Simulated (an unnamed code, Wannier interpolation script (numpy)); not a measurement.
# Strain and the Hall conductivities of NbRu, part 2 of 2

Aim: follow the Hall conductivities of NbRu as the cell is strained.

unnamed code; PBE, plane waves, spinors with spin–orbit coupling; Wannier interpolation.

So far. Step 7 (Interpolation on dense meshes): The model follows the run's bands within 1.5 eV of the Fermi energy to 34 meV r.m.s. and 290 meV at worst, inside the 50 and 400 meV that were set as limits. Step 7 (Interpolation on dense meshes): On the meshes from coarse to fine the spin Hall component z:xy at 300 K reads 39, 44 and 50 (hbar/e) S/cm. The last step changes it by about 11 %, so the sum is not converged.

## 8. The state with spin–orbit coupling, the unnamed code

Level of this step: PBE plane-wave DFT on spinors with spin-orbit coupling, PAW potentials (unnamed code).

The cell is changed (volume strain -0.060, counted from the unstrained cell), and the chain is run anew.

The cell differs from the one that the last finished run ended in (a 3.059 → 2.939 Å, b 3.059 → 2.939 Å, c 3.446 → 3.311 Å).

File input.yaml:

```yaml
crystal:
  lattice:
    - [2.93875833, 0.0, 0.0]
    - [0.0, 2.93875833, 0.0]
    - [0.0, 0.0, 3.31100105]
  atoms:
    - { symbol: Nb, position: [0.0, 0.0, 0.0] }
    - { symbol: Ru, position: [0.5, 0.5, 0.5] }
kpoints:
  mp_grid: { grid: [7, 7, 6] }
  band_path:
    path:
      - [0.0, 0.0, 0.0]
      - [0.0, 0.5, 0.0]
      - [0.5, 0.5, 0.0]
      - [0.0, 0.0, 0.0]
      - [0.0, 0.0, 0.5]
      - [0.0, 0.5, 0.5]
    npoints: 15
scf:
  occupations: { method: fermi_dirac, width: 0.05 }
  n_extra_bands: 25
  max_iter: 120
hamiltonian:
  xc: pbe
magnetization:
  noncollinear: true
  spin_orbit: true
output:
  write_bands: true
  eigenvalues: true
checkpoint:
  write: ck
```

Run with:

```
dft run input.yaml --threads 4 --pin off --max-ram 9216MiB --backend cpu --events-out ev --progress --plain --runs-dir out
```

Numbers of over 12 decimals in the logs are rounded to 6 here.

Output:

```text
[...]
Crystal: 2 atoms, lattice volume = 28.595 Å³
Basis set: ecut = 420 eV, 559 PW (Γ)
Bands: 54, of which v1, the nominal top of the filled ones, is band 29 counted from 1 (28 counted from 0)
Symmetry: 16 space group operations + 16 with time reversal
[...]
k-points: 40 of 294
Projection manifold: j_resolved (fully-relativistic pseudo-atomic orbitals)
[...]
k-point 0: bands = [... 25 lower, 20.7807, 21.8623, 21.8623, 23.5662, 23.5662, 25.1712, 25.1712, 27.4438, ... 21 higher]
  k-point 1: bands = [... 25 lower, 20.9085, 22.0141, 22.0141, 22.9086, 22.9086, 25.0689, 25.0689, 26.4453, ... 21 higher]
  k-point 2: bands = [... 25 lower, 21.2667, 21.4608, 21.4608, 22.4058, 22.4058, 24.4405, 24.4405, 24.7131, ... 21 higher]
  k-point 39: bands = [... 25 lower, 20.4631, 20.6199, 20.6199, 22.9714, 22.9714, 24.0900, 24.0900, 26.6206, ... 21 higher]
[key lines of the parts left out:]
SCF converged after 9 iterations
Magnetization: |M| = 0.0000 μB,  M = (+0.0000, +0.0000, +0.0000) μB
Free energy (F): -10433.631173 eV
Fermi energy:    23.338862 eV
```

It took 3.9 s on 4 threads of AMD EPYC 9R14 (Zen 4), shared host; peak memory 0.56 GiB.

This step gave:

* Fermi energy: 23.34 eV

The run, held to time reversal, converged; its Fermi energy lies at 23.34 eV on this program's zero.

## 9. Overlaps and projections

The Wannier step is made anew for this run.

Trial orbitals: Nb 5s, Nb 5p, Nb 4d, Ru 5s, Ru 5p and Ru 4d (36 spinor functions). The windows are counted from the Fermi energy of the run before: outer to 42.2 eV above it, frozen to 3.0 eV.

input.yaml, the sections that differ from step 8:

```yaml
kpoints:
  mp_grid: { grid: [7, 7, 6] }
checkpoint:
  read: ck
output:
  wannier:
    kmesh: [5, 5, 4]
    projections:
      - { species: Nb, l: s, shell: 5 }
      - { species: Nb, l: p, shell: 5 }
      - { species: Nb, l: d, shell: 4 }
      - { species: Ru, l: s, shell: 5 }
      - { species: Ru, l: p, shell: 5 }
      - { species: Ru, l: d, shell: 4 }
    seedname: w
    disentanglement:
      window: [15.46, 65.57]
      frozen_window: [15.46, 26.34]
      conv_tol: 1.0e-07
      mix: 1.0
    minimise: true
    conv_tol: 1.0e-05
    max_iter: 1500
    write_tb: true
# crystal, scf, hamiltonian, magnetization: as in step 8
```

Output:

```text
[...]
Crystal: 2 atoms, lattice volume = 28.595 Å³
Basis set: ecut = 420 eV, 559 PW (Γ)
Bands: 54, of which v1, the nominal top of the filled ones, is band 29 counted from 1 (28 counted from 0)
Symmetry: 16 space group operations + 16 with time reversal
[...]
k-points: 40 of 294
Projection manifold: j_resolved (fully-relativistic pseudo-atomic orbitals)
[...]
WARN: <dir> 1470 periodic images of 1466 elements of H(R) lie 4.88e-4 to 1.95e-3 Å beyond their element's nearest image, near the 9.77e-4 Å window within which an element is shared among its images; whether they share it moves the interpolated H(k) by 3.8e-2 eV (Frobenius norm, root mean square over the Brillouin zone); at the model's own mesh points H(k) does not change
[key lines of the parts left out:]
SCF converged after 2 iterations
Magnetization: |M| = 0.0000 μB,  M = (+0.0000, +0.0000, +0.0000) μB
Free energy (F): -10433.631173 eV
Fermi energy:    23.338868 eV
```

Wall time 25 s (4 threads); peak memory 0.89 GiB; 85 s of CPU time.

Read from the output:

- gauge-invariant spread: 31.97 Å²
- total spread: 37.79 Å²
- line searches of the spread: 37
- subspace iterations: 964
- mean miss of frozen states between mesh points: 0.005050 eV

The run warns that some states missed the solver's threshold; the test on the path below shows whether that reached the model.

## 10. Berry-phase sums

The script again builds its own model from the overlaps and sums it.

File berry.in:

```
seed = w
model = projections
fermi_energy = 23.33886
temperature = 300
threads = 4
electrons = 13
meshes = 20 20 16  40 40 32  65 65 52
reduce_mesh = true
outer_window = 15.46 63.46
frozen_window = 15.46 26.34
subspace_iterations = 15
spread_steps = 150
start = atomic
broadening = 0.1
bands_file = bands.tsv
path = 0 0 0  0 0.5 0  0.5 0.5 0  0 0 0  0 0 0.5  0 0.5 0.5
check_window = 1.5
```

Run with:

```
python berry.py berry.in
```

Output:

```text
Wannier interpolation of Berry-phase quantities

 bands 88, functions 36, k-points 100 (5 5 4), neighbours 6
 states in the outer window: 62 to 70; frozen: 16 to 22
 subspace: Omega_I = 32.7943 A^2 after 15 iterations; least singular value of the projections 2.61e-02; spread descent 150 steps; share on the trial orbitals 0.9848
 total spread 39.6251 A^2
   n      centre (A)                     spread (A^2)
   1    0.8097   -0.0017    0.0001     1.2964
   2   -0.8095    0.0035   -0.0001     1.2965
   3   -0.0001    0.0000    0.8806     1.2406
   4    0.0000    0.0000   -0.8807     1.2390
   5   -0.8098    0.0018    0.0000     1.2963
   6    0.8098   -0.0038   -0.0001     1.2962
[...]
sums are averaged over 32 operations of the point group (16 with time reversal)
 Fermi level of the model for 13 electrons at 300 K: 23.3206 eV (-18 meV from the typed one)

 bands on the path within 1.5 eV of the Fermi level: miss against the run's own, r.m.s. 57.8 meV, largest 315 meV (790 levels)
 model ready after 18 s

 anomalous Hall conductivity at the Fermi level (S/cm)
   mesh            T = 0: yz          zx          xy    |  T: yz          zx          xy       seconds   points summed
   20   20   16          0.0         0.0         0.0  |         0.0         0.0         0.0       3.6      6400
   40   40   32          0.0         0.0         0.0  |         0.0         0.0         0.0       4.4      7500
   65   65   52          0.0         0.0         0.0  |         0.0         0.0         0.0      10.9     19600
 mesh 20 20 16: spin Hall z:xy x:yz y:zx      81.1       5.7      86.6; orbital    4662.9    2922.6    3078.8; Nernst   0.000   0.000   0.000
 mesh 40 40 32: spin Hall z:xy x:yz y:zx      53.5      42.7      56.5; orbital    4670.2    2974.1    3263.8; Nernst   0.000   0.000   0.000
 mesh 65 65 52: spin Hall z:xy x:yz y:zx      64.1      41.5      76.3; orbital    4678.9    2982.3    3255.8; Nernst   0.000   0.000   0.000
 largest part removed by the averaging on the shifted mesh 20 20 16 (noise of model and mesh): ahc 15, shc 31, ohc 344

 at the Fermi level, T = 300 K: states below 12.999, density of states 2.165 /eV a cell
[...]
plasma energies xx yy zz (eV):    8.059    8.059    7.833
[...]
spin Hall conductivity ((hbar/e) S/cm); rows current, columns field
   x         0.0        0.0        0.0
             0.0        0.0       41.5
             0.0      -76.3        0.0
   y         0.0        0.0      -41.5
             0.0        0.0        0.0
            76.3        0.0        0.0
   z         0.0       64.1        0.0
           -64.1        0.0        0.0
             0.0        0.0        0.0
 orbital (atom-centred) Hall conductivity ((hbar/e) S/cm); rows current, columns field
   x         0.0        0.0        0.0
             0.0        0.0     2982.3
             0.0    -3255.8        0.0
   y         0.0        0.0    -2982.3
             0.0        0.0        0.0
          3255.8        0.0        0.0
   z         0.0     4678.9        0.0
         -4678.9        0.0        0.0
             0.0        0.0        0.0
[...]
done after 37 s
```

It took 38 s on 4 threads; peak memory 0.52 GiB; 99 s of CPU time.

The model misses the run's bands near the Fermi energy by more than 50 meV r.m.s. or 400 meV, so its sums are not taken as properties.

Read from the output:

```yaml
least_singular_value_of_the_projections: 0.02615
miss_along_the_path_near_the_fermi_energy_r_m_s: 0.05784 eV
miss_along_the_path_near_the_fermi_energy_largest: 0.3150 eV
```

## 11. Side by side

```csv
run,spin Hall conductivity ((hbar/e) S/cm),"miss along the path near the Fermi energy, r.m.s. (eV)",core-minutes
unstrained,46,0.0410,4.4
volume strain +0.060,50,0.0337,4.1
```

The runs together, line x:yz. The spin Hall conductivity, x:yz by shift of the Fermi energy, zero at the neutral filling; values in (hbar/e) S/cm:

```csv
shift of the Fermi energy (eV),unstrained,volume strain +0.060
-1.50,15.8,-188
-1.40,44.7,9.5
-1.35,53.6,39.7
-1.25,74.2,59.9
-1.20,87.2,67.8
-1.10,142,97
-1.00,210,163
-0.95,205,202
-0.85,220,212
-0.75,468,290
-0.70,528,411
-0.60,475,500
-0.55,363,410
-0.45,236,256
-0.35,171,180
-0.30,146,153
-0.20,111,113
-0.10,90,93.2
-0.05,86.8,88.2
0.00,78,80
0.05,61.4,70.7
0.10,52.3,53.4
0.20,24.7,16.2
0.30,33.5,-3.5
0.35,11.8,-20.8
0.45,-107,-175
0.55,-195,-166
0.60,-166,-108
0.70,-60.1,19.3
0.75,9,48.7
0.85,83.5,66.4
0.95,59.2,8
1.00,18.7,-44.6
1.10,-88,-146
1.20,-133,-140
1.25,-137,-139
1.35,-149,-59
1.40,-126,53.3
1.50,54.5,185
```

The three components z:xy, x:yz and y:zx, in (ħ/e) S/cm:

```csv
run,z:xy,x:yz,y:zx
unstrained,46,78,104
volume strain +0.060,50,80,113
```

## 12. What came out

```
spin Hall conductivity z:xy, unstrained           : 46 (hbar/e) S/cm
spin Hall conductivity z:xy, volume strain +0.060 : 50 (hbar/e) S/cm
```

What this shows: The component that moves most, y:zx, spans 104 to 113 (ħ/e) S/cm over the 2 runs whose values stand, and z:xy spans 46 to 50. Atoms moved with the cell and were not relaxed. Only the intrinsic part is computed; wherever there are carriers, scattering adds side-jump and skew parts of either sign.

[Logs and program files are shortened in this print: banners, set-up blocks, solver, clock and traceback lines can be left out without a mark of their own.]

[Logs are printed without paths, hosts, clocks, repeated set-up lines and the standing remarks that a program may print on its own settings, such as how far it seeks lower states.]

[Hosts, paths, dates, database ids (printed as entryN), source tags and the programs' standing remarks are cut or masked in the printed files.]

[Where a cell is said to come from a database of computed structures, the database is the Materials Project.]

[Lattice constants of own cells that a recipe calls measured were typed without a cited source.]
